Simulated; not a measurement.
# The energy per atom of Al3Ni2 (P-3m1)

Aim: the relaxed structure and energy per atom of Al3Ni2 (P-3m1), a reference for formation energies.

Main program and level: unnamed code; plane-wave PAW DFT, r2SCAN; relaxation of a reference phase for chemical potentials; PAW set soft_1.

### Step 1. The structure

It takes space group P-3m1 (No. 164, trigonal). The conventional cell has a = 3.994 Å, b = 3.994 Å, c = 4.881 Å, α = 90.00°, β = 90.00°, γ = 120.00°. Al has 6 Ni at 2.41 Å nearest. Al has 5 Ni at 2.43 to 2.51 Å and 3 Al at 2.72 Å nearest. Nearest to Ni lie 8 Al at 2.41 to 2.51 Å. Farther neighbours are not listed.

### Step 2. Reference phase

Cell and atoms are relaxed together, until forces and stress fall under their thresholds.

Contents of r2scan/input.yaml:

```yaml
crystal:
  lattice:
    - [3.9941957, 0.0, 0.0]
    - [-1.9970979, 3.459075, 0.0]
    - [0.0, 0.0, 4.880862]
  atoms:
    - { symbol: Al, position: [0.0, 0.0, 0.0] }
    - { symbol: Al, position: [0.33333333, 0.66666667, 0.648083] }
    - { symbol: Al, position: [0.66666667, 0.33333333, 0.351917] }
    - { symbol: Ni, position: [0.33333333, 0.66666667, 0.146572] }
    - { symbol: Ni, position: [0.66666667, 0.33333333, 0.853428] }
basis:
  ecutwfc: 500
  xc_grid: 2
hamiltonian:
  xc: r2scan
  pseudopotentials: { kind: paw, paw: { folder: soft_1 } }
kpoints:
  mp_grid: { grid: [11, 11, 8] }
scf:
  occupations: { method: fermi_dirac, width: 0.05 }
  max_iter: 150
output:
  forces: true
  stress: true
relax:
  f_tol: 0.01
  max_steps: 60
  cell: {}
checkpoint:
  write: "../r2scan.run"
  compress: false
  write_wavefunctions: false
  write_every: 100000
```

Command:

```bash
> dft run input.yaml --threads 4 --pin off --max-ram 6594MiB --backend cpu --events-out ev --progress --plain --runs-dir out
```

Numbers of over 12 decimals in the logs are rounded to 6 here.

The log of the run:

```text
[... repeated set-up lines and file paths are left out, and long positions are rounded to six places ...]
Engine: dft, x86_64-unknown-linux-gnu
Pseudopotentials: kind: paw
Pseudopotential: Al, paw, valence charge 3, recommended cutoff 500 eV (meta_gga), soft_1/Al.paw
Pseudopotential: Ni, paw, valence charge 18, recommended cutoff 500 eV (meta_gga), soft_1/Ni.paw
Functional definition: r2SCAN
  parameter k0 = 0.174
  parameter k1 = 0.065
  parameter a1 = 4.9479
  exchange = r2scan_x(k0 = k0, k1 = k1, a1 = a1)
  correlation = r2scan_c
Crystal: 5 atoms, lattice volume = 67.435 Å³
Basis set: ecut = 500 eV, 1751 PW (Γ), exchange–correlation on 60×60×72 points (8 copies of the dense FFT grid, shifted against one another)
Bands: 28, of which v1, the nominal top of the filled ones, is band 23 counted from 1 (22 counted from 0)
Symmetry: 12 space group operations
Space group: P-3m1 (ITA 164), of the structure as read, at distance tolerance 4.1e-5 Å
k-points: 110 of 968
Non-local potential: Al, projectors of the file, l = 0: 2, l = 1: 2, l = 2: 1
Non-local potential: Ni, projectors of the file, l = 0: 3, l = 1: 2, l = 2: 3, l = 3: 1
PAW form: soft (Blöchl's): semilocal exchange-correlation on the pseudo side does not see the compensation charge
PAW frozen core: Al, regenerated for the run's functional (the file was generated under x = pbe(κ = 0.804, μ = 0.219515), c = pbe(β = 0.066725))
PAW frozen core: Ni, regenerated for the run's functional (the file was generated under x = pbe(κ = 0.804, μ = 0.219515), c = pbe(β = 0.066725))
PAW one-centre angular grid: Al, 302 points (default); XC on 160 Gauss nodes
PAW one-centre angular grid: Ni, 590 points (default); XC on 160 Gauss nodes
Initial density: superposition of atomic densities (chi_scale 0.1, normalization cell, long waves kept (reshape's long-wave potential 0.01 eV rms))
Initial wavefunctions: pseudopotential atomic-orbital guess
Functional: x = r2scan, c = r2scan; τ floored in thin density (d = 2e-4 eV/Å³)
SCF iter   1: F=—  HF=-13316.425277 eV  |F-HF|=—  |Δ(HF+E_count)|=         —  Δρ=1.13e-1  dr2=9.79e0  dr2_τ=2.44e-1  ethr=3.10e-3  ⟨swp⟩=6.6  Hψ=14558  notcnv=0
preconditioner: auto → Kerker (q_TF=auto, 2.550 Å⁻¹)  [metal: Δε(μ)=0.017 eV  Ē_g=7.855 eV  σ=0.050 eV  W_gap=0.09  n_scr=20 (ndim 8)  ℏωp=24.4 eV  f_vac=0.000  D(μ)=1.00/eV (n_scr^D=2)]
SCF iter   2: F=—  HF=-13316.192007 eV  |F-HF|=—  |Δ(HF+E_count)|=   2.33e-1  Δρ=1.33e-1  dr2=6.17e0  dr2_τ=2.53e-2  ethr=3.10e-3  ⟨swp⟩=3.2  Hψ=7458  notcnv=0  defer=106
SCF iter   3: F=—  HF=-13315.321902 eV  |F-HF|=—  |Δ(HF+E_count)|=   8.70e-1  Δρ=3.02e-2  dr2=1.46e0  dr2_τ=1.25e-2  ethr=3.10e-3  ⟨swp⟩=3.0  Hψ=7139  notcnv=0  defer=94
SCF iter   4: F=—  HF=-13315.051686 eV  |F-HF|=—  |Δ(HF+E_count)|=   2.70e-1  Δρ=3.33e-2  dr2=4.28e-1  dr2_τ=2.56e-3  ethr=3.10e-3  ⟨swp⟩=2.0  Hψ=4472  notcnv=0  defer=99
SCF iter   5: F=—  HF=-13315.044811 eV  |F-HF|=—  |Δ(HF+E_count)|=   6.88e-3  Δρ=4.37e-3  dr2=3.23e-2  dr2_τ=1.06e-3  ethr=9.51e-4  ⟨swp⟩=2.7  Hψ=4670  notcnv=0  defer=99
SCF iter   6: F=—  HF=-13315.034642 eV  |F-HF|=—  |Δ(HF+E_count)|=   1.02e-2  Δρ=7.96e-3  dr2=3.68e-2  dr2_τ=9.75e-5  ethr=7.18e-5  ⟨swp⟩=2.5  Hψ=5823  notcnv=0  defer=96
SCF iter   7: F=—  HF=-13315.031987 eV  |F-HF|=—  |Δ(HF+E_count)|=   2.65e-3  Δρ=9.43e-4  dr2=6.62e-4  dr2_τ=5.30e-6  ethr=7.18e-5  ⟨swp⟩=2.7  Hψ=4764  notcnv=0  defer=96
SCF iter   8: F=—  HF=-13315.031956 eV  |F-HF|=—  |Δ(HF+E_count)|=   3.09e-5  Δρ=2.30e-4  dr2=3.94e-5  dr2_τ=3.38e-7  ethr=1.47e-6  ⟨swp⟩=2.0  Hψ=4533  notcnv=0  defer=96
SCF iter   9: F=—  HF=-13315.031941 eV  |F-HF|=—  |Δ(HF+E_count)|=   1.48e-5  Δρ=1.42e-4  dr2=1.06e-5  dr2_τ=5.98e-8  ethr=8.76e-8  ⟨swp⟩=1.2  Hψ=3190  notcnv=0  defer=96
SCF iter  10: F=-13315.031940 eV  HF=-13315.031940 eV  |F-HF|=6.55e-9  |Δ(HF+E_count)|=   1.17e-6  Δρ=1.32e-5  dr2=7.25e-8  dr2_τ=1.67e-9  ethr=2.22e-10  ⟨swp⟩=4.0  Hψ=14269  notcnv=0
SCF 1 converged in 10 iterations: F = -13315.031940 eV  dr2 = 7.25e-8
  greatest PAW one-centre occupation: 1.001 electrons in one spin orbital (limit 2), on the Ni atom at site 4 (counted from 0), in its partial waves of l = 0
relax step   1: F+E_penalty+E_count = -13315.03193974 eV  Δ(F+E_penalty+E_count) = +0.000e0 eV  max|allowed force component| = 3.526e-2 eV/Å  Δτ_max = 0.0000 Å  P = +0.297 GPa  Ω = 67.435 Å³  (10 SCF iters, dr2 threshold 1.00e-7 eV, accepted)
[... the SCF cycles and remarks between the steps are left out from here to the last step ...]
relax step   2: F+E_penalty+E_count = -13315.03332916 eV  Δ(F+E_penalty+E_count) = -1.389e-3 eV  max|allowed force component| = 1.908e-2 eV/Å  Δτ_max = 0.0016 Å  P = +0.097 GPa  Ω = 67.541 Å³  energy of the carried Pulay correction = -3.571e-5 eV  (5 SCF iters, dr2 threshold 5.00e-7 eV, accepted)
relax step   3: F+E_penalty+E_count = -13315.03362929 eV  Δ(F+E_penalty+E_count) = -3.001e-4 eV  max|allowed force component| = 3.281e-3 eV/Å  Δτ_max = 0.0015 Å  P = -0.008 GPa  Ω = 67.602 Å³  energy of the carried Pulay correction = -5.592e-5 eV  (6 SCF iters, dr2 threshold 3.27e-7 eV, accepted)
Initial wavefunctions: pseudopotential atomic-orbital guess (no wavefunctions were taken with the density)
iter 1 solved again at ethr=5.19e-7 eV; its pass at ethr=3.10e-3 eV (dr2=2.34e-4 eV) is discarded
SCF iter   1: F=—  HF=-13315.033694 eV  |F-HF|=—  |Δ(HF+E_count)|=         —  Δρ=3.69e-5  dr2=1.36e-7  dr2_τ=3.48e-8  ethr=5.19e-7  ⟨swp⟩=3.0  Hψ=22102  notcnv=0
eigensolver tolerance schedule: the retry pair's looser diagonalisation over-reported the residual by 1716.49 of it (diagonalisation noise at 0.40 of the residual, at the tolerance the schedule requests for it); [...]
SCF iter   2: F=—  HF=-13315.033687 eV  |F-HF|=—  |Δ(HF+E_count)|=   6.99e-6  Δρ=1.70e-5  dr2=1.96e-8  dr2_τ=3.22e-8  ethr=3.02e-10  ⟨swp⟩=2.5  Hψ=5746  notcnv=0
SCF iter   3: F=—  HF=-13315.033688 eV  |F-HF|=—  |Δ(HF+E_count)|=   9.99e-7  Δρ=1.80e-5  dr2=1.24e-7  dr2_τ=6.62e-9  ethr=4.35e-11  ⟨swp⟩=2.0  Hψ=5544  notcnv=0  recentre
SCF iter   4: F=—  HF=-13315.033688 eV  |F-HF|=—  |Δ(HF+E_count)|=   2.31e-7  Δρ=2.50e-6  dr2=3.35e-9  dr2_τ=1.12e-10  ethr=4.35e-11  ⟨swp⟩=2.5  Hψ=5145  notcnv=0
SCF iter   5: F=—  HF=-13315.033688 eV  |F-HF|=—  |Δ(HF+E_count)|=   3.26e-9  Δρ=2.04e-6  dr2=2.10e-9  dr2_τ=4.62e-11  ethr=7.45e-12  ⟨swp⟩=2.0  Hψ=5548  notcnv=0
SCF iter   6: F=—  HF=-13315.033688 eV  |F-HF|=—  |Δ(HF+E_count)|=   1.10e-9  Δρ=1.28e-6  dr2=8.36e-10  dr2_τ=2.18e-12  ethr=4.66e-12  ⟨swp⟩=2.0  Hψ=4447  notcnv=0
SCF iter   7: F=—  HF=-13315.033688 eV  |F-HF|=—  |Δ(HF+E_count)|=  3.09e-11  Δρ=8.85e-7  dr2=4.14e-10  dr2_τ=4.05e-12  ethr=1.86e-12  ⟨swp⟩=1.0  Hψ=3080  notcnv=0
SCF iter   8: F=-13315.033688 eV  HF=-13315.033688 eV  |F-HF|=1.82e-12  |Δ(HF+E_count)|=  1.27e-11  Δρ=1.00e-7  dr2=1.05e-11  dr2_τ=1.53e-13  ethr=1.00e-12  ⟨swp⟩=3.5  Hψ=11622  notcnv=0
SCF 4 converged in 8 iterations: F = -13315.033688 eV  dr2 = 1.05e-11
relax step   4: F+E_penalty+E_count = -13315.03368776 eV  Δ(F+E_penalty+E_count) = -5.847e-5 eV  max|allowed force component| = 3.191e-3 eV/Å  Δτ_max = 0.0000 Å  P = -0.008 GPa  Ω = 67.602 Å³  stress off target by 8.68e-3 GPa  SCF on the basis re-selected at this cell (its energy is not comparable with the rows above)  (8 SCF iters)
basis re-selected at this cell: Δ(F+E_penalty+E_count) = -5.847e-5 eV, ΔP = +0.000 GPa vs the last step (what re-selecting the basis moved, of the pressure what is left beyond the Pulay correction that the steps carried, after the strain that the cell walked [...]
SCF converged after 8 iterations
Free energy (F): -13315.033688 eV
Harris-Foulkes:  -13315.033688 eV  (|F-HF|=1.82e-12)
Internal energy: -13315.024269 eV  (E = F + TS)
E sigma→0 (E₀):  -13315.028978 eV
Entropy (-TS):   -0.009419 eV (-1.884 meV/atom)
Fermi energy:    11.153601 eV
--- Per-component energies (eV) ---
  E_band       = -813.562904
  E_kinetic    = 758.971386
  E_local      = -8856.778176  (includes V_loc(G=0)·N_el)
  E_nonlocal   = -203.016573
  E_hartree    = 4577.434598
  E_xc         = -327.061246
  E_vxc        = -422.612494  (∫ρ·V_xc dr)
  E_paw        = -4764.576939  (= ΣΔE_a)
  E_vpaw       = -1271.593147  (= ΣTr[D̂ρ^β])
  E_aug_tail   = 0.000988  (compensation charges beyond the density's cutoff)
  E_vtau       = 26.596280  (kinetic-family band-sum trace: ∫τ·v_τ [+ j·A + Jᵃ·Aᵃ] dr)
  E_ewald      = -4499.217847
  E_core_change = -0.780459  (= ΣΔE_core)
  E_smearing   = -0.009419  (= −TS)
  E_closure    = 0.000000  (closes the sum)
  Σ components = -13315.033688   (vs F -13315.033688, Δ=0.00e0)
--- Forces (eV/Å), atoms counted from 1 ---
  atom   1  Al     0.00000000    -0.00000000     0.00000000
  atom   2  Al    -0.00000000    -0.00000000    -0.00061700
  atom   3  Al     0.00000000     0.00000000     0.00061700
  atom   4  Ni    -0.00000000     0.00000000    -0.00319145
  atom   5  Ni     0.00000000    -0.00000000     0.00319145
  max |Σ_I F_I| component: 1.39e-17 eV/Å
--- Stress (GPa, compression-positive) ---
       -0.008685      -0.000000       0.000000
       -0.000000      -0.008685      -0.000000
        0.000000      -0.000000      -0.005622
  P = ⅓ Tr σ = -0.0077 GPa (-0.077 kbar)
--- Relaxed structure (3 steps of the walk, 3 accepted, 1 SCFs on fresh bases) ---
  F+E_penalty+E_count = -13315.03368776 eV   max|allowed force component| = 3.191e-3 eV/Å   (the final SCF, on the basis selected at the relaxed cell)
  cell:  # Å, volume = 67.6015 Å³
    - [4.006179, 2.895411893499945e-8, 1.4324131605371745e-19]
    - [-2.003089, 3.469453, 0]
    - [1.7503926743796802e-19, 0, 4.863684]
  atoms:
    - { symbol: Al, position: [0, 0, 0.0] }
    - { symbol: Al, position: [0.333333, 0.666667, 0.648401] }
    - { symbol: Al, position: [0.666667, 0.333333, 0.351599] }
    - { symbol: Ni, position: [0.333333, 0.666667, 0.146166] }
    - { symbol: Ni, position: [0.666667, 0.333333, 0.853834] }
```

It took 21 s on 4 threads of Intel Xeon Platinum 8375C at 2.90GHz (Ice Lake), shared host; peak memory 0.77 GiB; 79 s of CPU time.

This run has no spin polarisation, although Ni can carry a moment.

Step by step:

```csv
step,energy less that of the first step (eV),largest force component (eV/Å),pressure (GPa),volume (Å³)
1,0.0000,0.0353,0.30,67.44
2,-0.0014,0.0191,0.10,67.54
3,-0.0017,0.0033,-0.01,67.60
4*,-0.0017,0.0032,-0.01,67.60
```

Relaxation steps marked * repeat the geometry before them on a plane-wave basis chosen anew for their cell, so energy and pressure can jump there.

Forces are held to the 12 operations that the run works with; a distortion that breaks them can't arise in this run.

```csv
"conventional cell, symmetrised",before,after,change
a (Å),3.994,4.006,+0.3 %
b (Å),3.994,4.006,+0.3 %
c (Å),4.881,4.864,-0.4 %
volume (Å³/atom),13.49,13.52,+0.2 %
```

The relaxed structure:

```xyz
5
Lattice="4.0062 0.0000 0.0000 -2.0031 3.4695 0.0000 0.0000 0.0000 4.8637" Properties=species:S:1:pos:R:3 pbc="T T T"
Al    0.0000    0.0000    0.0000
Al    0.0000    2.3130    3.1536
Al    2.0031    1.1565    1.7101
Ni    0.0000    2.3130    0.7109
Ni    2.0031    1.1565    4.1528
```

This step gave:

| Property | Result |
| --- | --- |
| energy per atom on the program's zero | -2663.0058 eV |

The relaxation ends with a largest force component of 0.0032 eV/Å and a pressure of -0.01 GPa.

### Step 3. Summary of results

| Property | Result |
| --- | --- |
| formation energy from Al (fcc) and Ni (fcc) | -0.638 eV/atom |
| volume per atom, start and end | 13.49 and 13.52 Å³ |
| cell vectors at the end, lengths | 4.006, 4.006, 4.864 Å |

What this shows: The cell grew by 0.2 % in volume. The energy per atom is on the program's own zero and has a meaning only in differences between runs alike.

[Logs are printed without paths, hosts, clocks, repeated set-up lines and the standing remarks that a program may print on its own settings, such as how far it seeks lower states.]

[Elemental Th, Pa, Ac and Ra were run at their measured lattice, without relaxation.]

[Hosts, paths, dates, database ids (printed as entryN), source tags and the programs' standing remarks are cut or masked in the printed files.]
